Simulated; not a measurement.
# O: band edges against volume, part 2 of 4

Wanted: the band edges of O over a range of volumes. The cell was relaxed beforehand at this level; its volume lies 1.9 % under that of the starting entry.

DFT LDA, scalar-relativistic, plane waves, PAW.

So far, gap on the ground-state mesh (eV): step 2 (tighter thresholds) 0.871.

### Step 4. Band mesh and path, band mesh 10×10×12, V/V0 1.06

Transport needs the bands over the whole zone. They are solved at fixed density on 10×10×12 points, with empty bands.

input.yaml

```yaml
crystal:
  lattice:
    - [4.0896764854, 0.0, -0.0124471862]
    - [0.0, 4.0217478746, 0.0]
    - [-1.0545013293, 0.0, 2.7571315527]
  atoms:
    - { symbol: O, position: [0.3431592932, 0.6800409719, 0.6717579119] }
    - { symbol: O, position: [0.6568407068, 0.6800409719, 0.8282420881] }
    - { symbol: O, position: [0.6568407068, 0.3199590281, 0.3282420881] }
    - { symbol: O, position: [0.3431592932, 0.3199590281, 0.1717579119] }
kpoints:
  mp_grid: { grid: [8, 8, 10] }
  band_path:
    path:
      - [0.0, 0.0, 0.0]
      - [0.0, 0.5, 0.0]
      - [0.0, 0.5, 0.5]
      - [0.0, 0.0, 0.5]
      - [0.0, 0.0, 0.0]
      - [-0.5, 0.0, 0.5]
      - [-0.5, 0.5, 0.5]
      - [0.0, 0.5, 0.0]
      - [-0.5, 0.5, 0.0]
      - [-0.5, 0.0, 0.0]
      - [0.0, 0.0, 0.0]
    npoints: 8
hamiltonian:
  xc: lda
scf:
  occupations: { method: gaussian, width: 0.01 }
  n_extra_bands: 10
output:
  eigenvalues: true
  boltztrap: { nscf_kmesh: [10, 10, 12] }
checkpoint:
  read: start.run
  write: ck
  compress: false
  write_wavefunctions: false
  write_every: 100000
```

Started as:

```
$ dft run input.yaml --threads 4 --pin off --max-ram 8192MiB --backend cpu --events-out ev --progress --plain --runs-dir out
```

Numbers of over 12 decimals in the logs are rounded to 6 here.

What it wrote:

```text
[...]
Crystal: 4 atoms, lattice volume = 45.296 Å³
Basis set: ecut = 420 eV, 893 PW (Γ)
Bands: 22, of which v1, the nominal top of the filled ones, is band 12 counted from 1 (11 counted from 0)
Symmetry: 4 space group operations
[...]
k-points: 210 of 640
[...]
SCF iter   1: F=—  HF=-2210.852257 eV  |F-HF|=—  |Δ(HF+E_count)|=         —  Δρ=2.04e-7  dr2=7.87e-12  ethr=2.75e-8  ⟨swp⟩=3.0  Hψ=34512  notcnv=0
eigensolver tolerance schedule: the retry pair's looser diagonalisation over-reported the residual by 836943.53 of it (diagonalisation noise at an unbounded share of the residual, at the tolerance the schedule requests for it); recorded, not acted on — ethr = c·dr2/N_el stays at c = 1.0e-1
[...]
SCF iter   2: F=-2210.852257 eV  HF=-2210.852257 eV  |F-HF|=2.27e-12  |Δ(HF+E_count)|=  3.57e-10  Δρ=1.22e-7  dr2=4.52e-12  ethr=1.00e-12  ⟨swp⟩=3.9  Hψ=12153  notcnv=0
SCF 1 converged in 2 iterations: F = -2210.852257 eV  dr2 = 4.52e-12
[...]
NSCF: frozen V_eff on 81 k-points
[...]
SCF converged after 2 iterations
Free energy (F): -2210.852257 eV
[...]
Internal energy: -2210.852257 eV  (E = F + TS)
E sigma→0 (E₀):  -2210.852257 eV
Fermi energy:    2.318835 eV
[...]
--- Band table (eV; the first three rows and the last of 210) ---
  k-point 0: bands = [... 8 lower, -2.8085, -2.7720, 1.2223, 1.2991, 3.8067, 3.9321, 10.4322, 13.3028, ... 6 higher]
  k-point 1: bands = [... 8 lower, -2.9044, -2.7195, 1.1806, 1.2128, 3.8626, 3.8656, 10.6124, 13.1102, ... 6 higher]
  k-point 2: bands = [... 8 lower, -3.1212, -2.6511, 0.9317, 1.1674, 3.7040, 3.9514, 11.0261, 12.9145, ... 6 higher]
  k-point 209: bands = [... 8 lower, -2.4716, -2.4716, 0.2476, 0.2476, 4.2584, 4.2584, 11.9673, 11.9673, ... 6 higher]
```

Wall time 5.6 s (4 threads of Arm Neoverse V1, shared host); peak memory 0.41 GiB; 21 s of CPU time.

The electronic bands at the labelled points (eV, zero at the Fermi level of the run; v1 is the highest filled band, c1 the lowest empty one):

| point | v4 | v3 | v2 | v1 | c1 | c2 |
| --- | --- | --- | --- | --- | --- | --- |
| Γ | -5.13 | -5.09 | -1.10 | -1.02 | 1.49 | 1.61 |
| halfway | -5.32 | -5.23 | -0.96 | -0.84 | 1.20 | 1.52 |
| Z | -5.55 | -5.34 | -0.89 | -0.49 | 0.81 | 1.43 |
| halfway | -5.19 | -4.98 | -1.81 | -1.19 | 1.61 | 1.65 |
| D | -4.79 | -4.79 | -2.07 | -2.07 | 1.94 | 1.94 |
| halfway | -5.10 | -5.10 | -1.84 | -1.84 | 1.67 | 1.67 |
| B | -5.44 | -5.44 | -1.58 | -1.58 | 1.36 | 1.36 |
| halfway | -5.54 | -4.97 | -1.50 | -1.20 | 1.31 | 1.65 |
| Γ | -5.13 | -5.09 | -1.10 | -1.02 | 1.49 | 1.61 |
| halfway | -5.54 | -4.97 | -1.50 | -1.20 | 1.31 | 1.65 |
| A | -5.44 | -5.44 | -1.58 | -1.58 | 1.36 | 1.36 |
| halfway | -5.10 | -5.10 | -1.85 | -1.85 | 1.67 | 1.67 |
| E | -4.79 | -4.79 | -2.07 | -2.07 | 1.94 | 1.94 |
| halfway | -5.19 | -4.98 | -1.82 | -1.19 | 1.61 | 1.65 |
| Z | -5.55 | -5.34 | -0.89 | -0.49 | 0.81 | 1.43 |
| halfway | -5.56 | -5.38 | -0.75 | -0.56 | 0.67 | 1.53 |
| C2 | -5.55 | -5.41 | -0.64 | -0.61 | 0.49 | 1.62 |
| halfway | -5.37 | -5.29 | -1.20 | -0.66 | 1.09 | 1.70 |
| Y2 | -5.18 | -5.17 | -1.57 | -0.71 | 1.51 | 1.77 |
| halfway | -5.16 | -5.13 | -1.33 | -0.87 | 1.50 | 1.69 |
| Γ | -5.13 | -5.09 | -1.10 | -1.02 | 1.49 | 1.61 |

The electronic bands as a text plot (rows in eV; labels by their first letter):

```
    1.8 |        ++++++     +      +     ++++++         ++++++++
    1.5 |+++++++++     +++++ ++++++ +++++      +++++++++   ++++++
    1.2 |  +   +          +++      +++          +        ++
    0.8 |   +++                                  ++++   +
    0.5 |                                            +++
    0.2 |
   -0.1 |
   -0.4 |    **                                  ****
   -0.7 |  *** *                                * *************
   -1.1 |**** * **          ********           * *       *     **
   -1.4 |      *          ****    ****        * *         *  **
   -1.7 |       ***    *****        *****    * *           **
   -2.0 |         *****                  ******
   -2.3 |
   -2.6 |
   -2.9 |
   -3.3 |
   -3.6 |
   -3.9 |
   -4.2 |
   -4.5 |
   -4.8 |        ******     **    **      *****
   -5.2 |****  ***     *  **  ****  **  **    ***        ********
   -5.5 |  *****        ******    ******        **********
         Γ   Z      D    B      Γ     A    E      Z    C    Y   Γ
```

The path shows an indirect gap of 0.98 eV (valence top at Z, conduction bottom at C2). The least direct gap is 1.10 eV.

### Step 5. Effective masses, V/V0 1.06

Central differences along 13 directions give the curvature at each extremum. Two step lengths are used, which the caption names.

input.yaml, the sections that differ from step 4:

```yaml
kpoints:
  mp_grid: { grid: [8, 8, 10] }
output:
  eigenvalues: true
  eigenstates:
    kpoints:
      - [-0.5, -0.5, 0.0]
      - [-0.494792862, -0.5, -0.001342633]
      - [-0.5, -0.494879352, 0.0]
      - [-0.500015848, -0.5, 0.003510489]
      - [-0.496317998, -0.496379155, -0.000949385]
      - [-0.496317998, -0.503620845, -0.000949385]
      - [-0.496329204, -0.5, 0.001532906]
      - [-0.496306791, -0.5, -0.003431675]
      [... 204 more points cut here ...]
# crystal, hamiltonian, scf, checkpoint: as in step 4
```

What it wrote:

```text
[...]
Crystal: 4 atoms, lattice volume = 45.296 Å³
Basis set: ecut = 420 eV, 893 PW (Γ)
Bands: 22, of which v1, the nominal top of the filled ones, is band 12 counted from 1 (11 counted from 0)
Symmetry: 4 space group operations
[...]
k-points: 210 of 640
[...]
SCF iter   2: F=-2210.852257 eV  HF=-2210.852257 eV  |F-HF|=2.27e-12  |Δ(HF+E_count)|=  3.57e-10  Δρ=1.22e-7  dr2=4.52e-12  ethr=1.00e-12  ⟨swp⟩=3.9  Hψ=12153  notcnv=0
SCF 1 converged in 2 iterations: F = -2210.852257 eV  dr2 = 4.52e-12
[...]
SCF converged after 2 iterations
Free energy (F): -2210.852257 eV
[...]
Internal energy: -2210.852257 eV  (E = F + TS)
E sigma→0 (E₀):  -2210.852257 eV
Fermi energy:    2.318835 eV
[...]
--- Band table (eV; the first three rows and the last of 210) ---
  k-point 0: bands = [... 8 lower, -2.8085, -2.7720, 1.2223, 1.2991, 3.8067, 3.9321, 10.4322, 13.3028, ... 6 higher]
  k-point 1: bands = [... 8 lower, -2.9044, -2.7195, 1.1806, 1.2128, 3.8626, 3.8656, 10.6124, 13.1102, ... 6 higher]
  k-point 2: bands = [... 8 lower, -3.1212, -2.6511, 0.9317, 1.1674, 3.7040, 3.9514, 11.0261, 12.9145, ... 6 higher]
  k-point 209: bands = [... 8 lower, -2.4716, -2.4716, 0.2476, 0.2476, 4.2584, 4.2584, 11.9673, 11.9673, ... 6 higher]
```

Run time: 4 s. Hardware: 4 threads; peak memory 0.41 GiB; 15 s of CPU time.

Numbers from this step:

```
gap                             : 0.9842 eV
least direct gap at the extrema : 1.103 eV
```

Principal masses from central differences at 0.008 and 0.03 1/Å; none where several bands meet, where no mass tensor could be fitted or where the gap at the point is too small for a parabola. Band extrema:

| band | point | k1 | k2 | k3 | valleys in the zone | degeneracy | E - E_VBM (eV) | direct gap there (eV) | m1 (m_e) | m2 (m_e) | m3 (m_e) | DOS mass of one valley (m_e) | conductivity mass (m_e) | non-parabolicity (1/eV) |
| --- | --- | --- | --- | --- | --- | --- | --- | --- | --- | --- | --- | --- | --- | --- |
| conduction | C | -0.5 | -0.5 | 0 | 1 | 1 | 0.9842 | 1.103 | 0.337 | 0.619 | 4.13 | 0.951 | 0.622 | - |
| conduction | (0.31,0,0.37) | 0.3132 | 0 | 0.3739 | 2 | 1 | 1.546 | 2.486 | 1.43 | 1.8 | 3.56 | 2.09 | 1.96 | - |
| valence | Z | 0 | -0.5 | 0 | 1 | 1 | 0 | 1.304 | 1.06 | 1.28 | 7.68 | 2.19 | 1.62 | - |
| valence | C | -0.5 | -0.5 | 0 | 1 | 1 | -0.1192 | 1.103 | 0.326 | 3.49 | 17.4 | 2.7 | 0.879 | - |

Cartesian directions of the cell. Directional masses, by row:

| band | point | branch from the edge | offset from the edge (eV) | m along 100 (m_e) | m along 010 (m_e) | m along 001 (m_e) | m along 110 (m_e) | m along 101 (m_e) | m along 011 (m_e) | m along 111 (m_e) |
| --- | --- | --- | --- | --- | --- | --- | --- | --- | --- | --- |
| conduction | C | 1 | 0 | 1.64 | 0.599 | 0.383 | 0.913 | 1.41 | 0.49 | 1.03 |
| conduction | (0.31,0,0.37) | 1 | 0 | 3.4 | 1.78 | 1.56 | 2.34 | 2.54 | 1.67 | 2.26 |
| valence | Z | 1 | 0 | 4.69 | 1.06 | 1.43 | 1.73 | 4.21 | 1.22 | 2.12 |
| valence | C | 1 | 0 | 1.58 | 8.57 | 0.364 | 2.79 | 1.34 | 0.769 | 1.94 |
| valence | C | 2 | 0.0258 | - | 0.35 | 2.23 | 1.05 | - | 0.771 | 1.5 |

At V/V0 = 1.06 the gap is 0.98 eV, from Z to C.

### Step 6. Another volume, V/V0 1.03

The next volume of the series.

The cell differs from the one that the last finished run ended in (a 4.090 → 4.028 Å, b 4.022 → 3.952 Å, c 2.952 → 2.973 Å, β 111.1 → 111.5°).

input.yaml

```yaml
crystal:
  lattice:
    - [4.0273202317, 0.0, -0.0444966039]
    - [0.0, 3.9516020877, 0.0]
    - [-1.059968238, 0.0, 2.7773626574]
  atoms:
    - { symbol: O, position: [0.338755041, 0.6851536948, 0.6698548856] }
    - { symbol: O, position: [0.661244959, 0.6851536948, 0.8301451144] }
    - { symbol: O, position: [0.661244959, 0.3148463052, 0.3301451144] }
    - { symbol: O, position: [0.338755041, 0.3148463052, 0.1698548856] }
kpoints:
  mp_grid: { grid: [8, 8, 10] }
hamiltonian:
  xc: lda
scf:
  occupations: { method: gaussian, width: 0.02 }
output:
  forces: true
  stress: true
  eigenvalues: true
relax:
  adjacent_minimum: "off"
  f_tol: 0.001
  max_steps: 60
  cell: { stress_tol: 0.02, fix: [volume] }
```

What it wrote:

```text
[...]
Crystal: 4 atoms, lattice volume = 44.014 Å³
Basis set: ecut = 420 eV, 853 PW (Γ)
Bands: 16, of which v1, the nominal top of the filled ones, is band 12 counted from 1 (11 counted from 0)
Symmetry: 4 space group operations
[...]
k-points: 210 of 640
[...]
cell:  # Å, volume = 44.0136 Å³
    - [4.041115, -3.104839322068838e-18, -0.029543]
    - [-3.0305639607612294e-18, 3.965334, 1.4391658871226542e-18]
    - [-1.053540, 1.824421329458542e-18, 2.754368]
  atoms:
    - { symbol: O, position: [0.341034, 0.682624, 0.670690] }
    - { symbol: O, position: [0.658966, 0.682624, 0.829310] }
    - { symbol: O, position: [0.658966, 0.317376, 0.329310] }
    - { symbol: O, position: [0.341034, 0.317376, 0.170690] }
[key lines of the parts left out:]
SCF converged after 4 iterations
Free energy (F): -2210.856767 eV
Fermi energy:    2.573521 eV
P = ⅓ Tr σ = -0.4204 GPa (-4.204 kbar)
```

It took 28 s on 4 threads; peak memory 0.42 GiB; 1.8 min of CPU time.

Relaxation path:

| step | energy less that of the first step (eV) | largest force component (eV/Å) | pressure (GPa) | volume (Å³) |
| --- | --- | --- | --- | --- |
| 1 | 0.0000 | 0.7774 | -3.68 | 44.01 |
| 2 | -0.0127 | 0.2473 | -1.44 | 44.01 |
| 3 | -0.0142 | 0.0201 | -0.27 | 44.01 |
| 4 | -0.0142 | 0.0011 | -0.35 | 44.01 |
| 5 | -0.0142 | 0.0005 | -0.35 | 44.01 |
| 6* | -0.0129 | 0.0013 | -0.40 | 44.01 |
| 7 | -0.0124 | 0.0168 | -0.40 | 44.01 |
| 8 | -0.0125 | 0.0002 | -0.44 | 44.01 |
| 9* | -0.0131 | 0.0006 | -0.42 | 44.01 |
| 10 | -0.0129 | 0.0002 | -0.43 | 44.01 |
| 11* | -0.0132 | 0.0003 | -0.42 | 44.01 |
| 12 | -0.0131 | 0.0003 | -0.42 | 44.01 |
| 13* | -0.0131 | 0.0004 | -0.42 | 44.01 |

Relaxation steps marked * repeat the geometry before them on a plane-wave basis chosen anew for their cell, so energy and pressure can jump there.

Forces are held to the 4 operations that the run works with; a distortion that breaks them can't arise in this run.

| cell as run | before | after | change |
| --- | --- | --- | --- |
| a (Å) | 4.028 | 4.041 | +0.3 % |
| b (Å) | 3.952 | 3.965 | +0.3 % |
| c (Å) | 2.973 | 2.949 | -0.8 % |
| β (°) | 111.52 | 111.35 | -0.2 % |
| volume (Å³/atom) | 11.00 | 11.00 | -0.0 % |

The atoms that moved most (Å, as changes of fractional coordinates times the final cell):

| atom | dx | dy | dz | length |
| --- | --- | --- | --- | --- |
| O3 | -0.008 | 0.010 | -0.002 | 0.013 |
| O1 | 0.008 | -0.010 | 0.002 | 0.013 |
| O4 | 0.008 | 0.010 | 0.002 | 0.013 |
| O2 | -0.008 | -0.010 | -0.002 | 0.013 |

Final coordinates:

```xyz
4
Lattice="4.0411 0.0000 -0.0295 0.0000 3.9653 0.0000 -1.0535 0.0000 2.7544" Properties=species:S:1:pos:R:3 pbc="T T T"
O     0.6716    2.7068    1.8373
O     1.7892    2.7068    2.2648
O     2.3160    1.2585    0.8876
O     1.1983    1.2585    0.4601
```

The relaxation ends with a largest force component of 3.8e-4 eV/Å.

### Step 7. Band mesh and path, band mesh 10×10×12, V/V0 1.03

input.yaml

```yaml
crystal:
  lattice:
    - [4.0411150715, 0.0, -0.0295427193]
    - [0.0, 3.9653341748, 0.0]
    - [-1.053540374, 0.0, 2.7543676051]
  atoms:
    - { symbol: O, position: [0.3410337975, 0.6826239181, 0.6706895071] }
    - { symbol: O, position: [0.6589662025, 0.6826239181, 0.8293104929] }
    - { symbol: O, position: [0.6589662025, 0.3173760819, 0.3293104929] }
    - { symbol: O, position: [0.3410337975, 0.3173760819, 0.1706895071] }
kpoints:
  mp_grid: { grid: [8, 8, 10] }
  band_path:
    path:
      - [0.0, 0.0, 0.0]
      - [0.0, 0.5, 0.0]
      - [0.0, 0.5, 0.5]
      - [0.0, 0.0, 0.5]
      - [0.0, 0.0, 0.0]
      - [-0.5, 0.0, 0.5]
      - [-0.5, 0.5, 0.5]
      - [0.0, 0.5, 0.0]
      - [-0.5, 0.5, 0.0]
      - [-0.5, 0.0, 0.0]
      - [0.0, 0.0, 0.0]
    npoints: 8
hamiltonian:
  xc: lda
scf:
  occupations: { method: gaussian, width: 0.01 }
  n_extra_bands: 10
output:
  eigenvalues: true
  boltztrap: { nscf_kmesh: [10, 10, 12] }
checkpoint:
  read: start.run
  write: ck
  compress: false
  write_wavefunctions: false
  write_every: 100000
```

What it wrote:

```text
[...]
Crystal: 4 atoms, lattice volume = 44.014 Å³
Basis set: ecut = 420 eV, 857 PW (Γ)
Bands: 22, of which v1, the nominal top of the filled ones, is band 12 counted from 1 (11 counted from 0)
Symmetry: 4 space group operations
[...]
k-points: 210 of 640
[...]
--- Band table (eV; the first three rows and the last of 210) ---
  k-point 0: bands = [... 8 lower, -2.5360, -2.4830, 1.4657, 1.5226, 4.0936, 4.1897, 10.9228, 13.6068, ... 6 higher]
  k-point 1: bands = [... 8 lower, -2.6358, -2.4383, 1.4123, 1.4572, 4.1176, 4.1419, 11.1065, 13.4425, ... 6 higher]
  k-point 2: bands = [... 8 lower, -2.8644, -2.3873, 1.1813, 1.4175, 3.9520, 4.2100, 11.5161, 13.2686, ... 6 higher]
  k-point 209: bands = [... 8 lower, -2.1849, -2.1849, 0.4729, 0.4729, 4.5420, 4.5420, 12.2614, 12.2614, ... 6 higher]
[key lines of the parts left out:]
SCF converged after 2 iterations
Free energy (F): -2210.856767 eV
Fermi energy:    2.573519 eV
```

The job ended after 5.5 s (4 threads; peak memory 0.41 GiB).

The electronic bands at the labelled points (eV, zero at the Fermi level of the run; v1 is the highest filled band, c1 the lowest empty one):

| point | v4 | v3 | v2 | v1 | c1 | c2 |
| --- | --- | --- | --- | --- | --- | --- |
| Γ | -5.11 | -5.06 | -1.11 | -1.05 | 1.52 | 1.62 |
| halfway | -5.30 | -5.23 | -0.98 | -0.84 | 1.21 | 1.51 |
| Z | -5.56 | -5.36 | -0.90 | -0.46 | 0.79 | 1.40 |
| halfway | -5.17 | -4.97 | -1.84 | -1.20 | 1.62 | 1.67 |
| D | -4.76 | -4.76 | -2.10 | -2.10 | 1.97 | 1.97 |
| halfway | -5.10 | -5.10 | -1.85 | -1.85 | 1.67 | 1.67 |
| B | -5.48 | -5.48 | -1.56 | -1.56 | 1.33 | 1.33 |
| halfway | -5.55 | -4.97 | -1.50 | -1.20 | 1.30 | 1.64 |
| Γ | -5.11 | -5.06 | -1.11 | -1.05 | 1.52 | 1.62 |
| halfway | -5.55 | -4.97 | -1.50 | -1.20 | 1.30 | 1.64 |
| A | -5.48 | -5.48 | -1.56 | -1.56 | 1.33 | 1.33 |
| halfway | -5.10 | -5.10 | -1.85 | -1.85 | 1.67 | 1.67 |
| E | -4.76 | -4.76 | -2.10 | -2.10 | 1.97 | 1.97 |
| halfway | -5.17 | -4.97 | -1.84 | -1.20 | 1.62 | 1.67 |
| Z | -5.56 | -5.36 | -0.90 | -0.46 | 0.79 | 1.40 |
| halfway | -5.57 | -5.39 | -0.74 | -0.54 | 0.65 | 1.51 |
| C2 | -5.56 | -5.44 | -0.62 | -0.58 | 0.46 | 1.62 |
| halfway | -5.37 | -5.30 | -1.23 | -0.65 | 1.11 | 1.71 |
| Y2 | -5.18 | -5.15 | -1.63 | -0.70 | 1.55 | 1.79 |
| halfway | -5.14 | -5.10 | -1.37 | -0.88 | 1.54 | 1.70 |
| Γ | -5.11 | -5.06 | -1.11 | -1.05 | 1.52 | 1.62 |

The electronic bands as a text plot (rows in eV; labels by their first letter):

```
    1.8 |        ++++++                  ++++++          ++++++
    1.5 |+++++++++     ++ ++++++++++++ ++      ++++++++++  ++++++
    1.2 |  +   +         ++++      ++++         +        ++
    0.9 |   +++                                  ++++   +
    0.5 |                                            +++
    0.2 |
   -0.1 |
   -0.4 |    **                                  *****
   -0.7 |  **  *                                *  ************
   -1.1 |****** **          ********           * **            **
   -1.4 |      *          *****  *****        * *        **   *
   -1.7 |       ***    *****        *****    * *           ***
   -2.0 |         *****                  ******
   -2.3 |          *                        *
   -2.6 |
   -3.0 |
   -3.3 |
   -3.6 |
   -3.9 |
   -4.2 |
   -4.5 |
   -4.9 |        ******     ***  ***     ******
   -5.2 |****  ***     *  **  ****  **  *     ***        ********
   -5.5 |   ****        ******    ******        **********
         Γ   Z      D    B      Γ     A    E      Z    C    Y   Γ
```

On this path the gap is indirect, 0.93 eV, with the valence top at Z and the conduction bottom at C2. The least direct gap is 1.05 eV.

### Step 8. Curvature at the band edges, V/V0 1.03

input.yaml, the sections that differ from step 7:

```yaml
kpoints:
  mp_grid: { grid: [8, 8, 10] }
output:
  eigenvalues: true
  eigenstates:
    kpoints:
      - [-0.5, -0.5, 0.0]
      - [-0.494854692, -0.5, -0.001341409]
      - [-0.5, -0.49495118, 0.0]
      - [-0.500037615, -0.5, 0.00350697]
      - [-0.496361718, -0.496429945, -0.00094852]
      - [-0.496361718, -0.503570055, -0.00094852]
      - [-0.496388316, -0.5, 0.001531283]
      - [-0.49633512, -0.5, -0.003428322]
      [... 204 more points cut here ...]
# crystal, hamiltonian, scf, checkpoint: as in step 7
```

What it wrote:

```text
[...]
Crystal: 4 atoms, lattice volume = 44.014 Å³
Basis set: ecut = 420 eV, 857 PW (Γ)
Bands: 22, of which v1, the nominal top of the filled ones, is band 12 counted from 1 (11 counted from 0)
Symmetry: 4 space group operations
[...]
k-points: 210 of 640
[...]
--- Band table (eV; the first three rows and the last of 210) ---
  k-point 0: bands = [... 8 lower, -2.5360, -2.4830, 1.4657, 1.5226, 4.0936, 4.1897, 10.9228, 13.6068, ... 6 higher]
  k-point 1: bands = [... 8 lower, -2.6358, -2.4383, 1.4123, 1.4572, 4.1176, 4.1419, 11.1065, 13.4425, ... 6 higher]
  k-point 2: bands = [... 8 lower, -2.8644, -2.3873, 1.1813, 1.4175, 3.9520, 4.2100, 11.5161, 13.2686, ... 6 higher]
  k-point 209: bands = [... 8 lower, -2.1849, -2.1849, 0.4729, 0.4729, 4.5420, 4.5420, 12.2614, 12.2614, ... 6 higher]
[key lines of the parts left out:]
SCF converged after 2 iterations
Free energy (F): -2210.856767 eV
Fermi energy:    2.573519 eV
```

Elapsed: 3.9 s, on 4 threads; peak memory 0.41 GiB.

At V/V0 = 1.03 the gap is 0.93 eV, from Z to C, against 0.98 eV (Z to C) at 1.06.

(Continued in part 3 of 4.)

[Launcher and loader lines and one remark on files are left out of these logs.]

[Logs are printed without paths, hosts, clocks, repeated set-up lines and the standing remarks that a program may print on its own settings, such as how far it seeks lower states.]

[Hosts, paths, dates, database ids (printed as entryN), source tags and the programs' standing remarks are cut or masked in the printed files.]
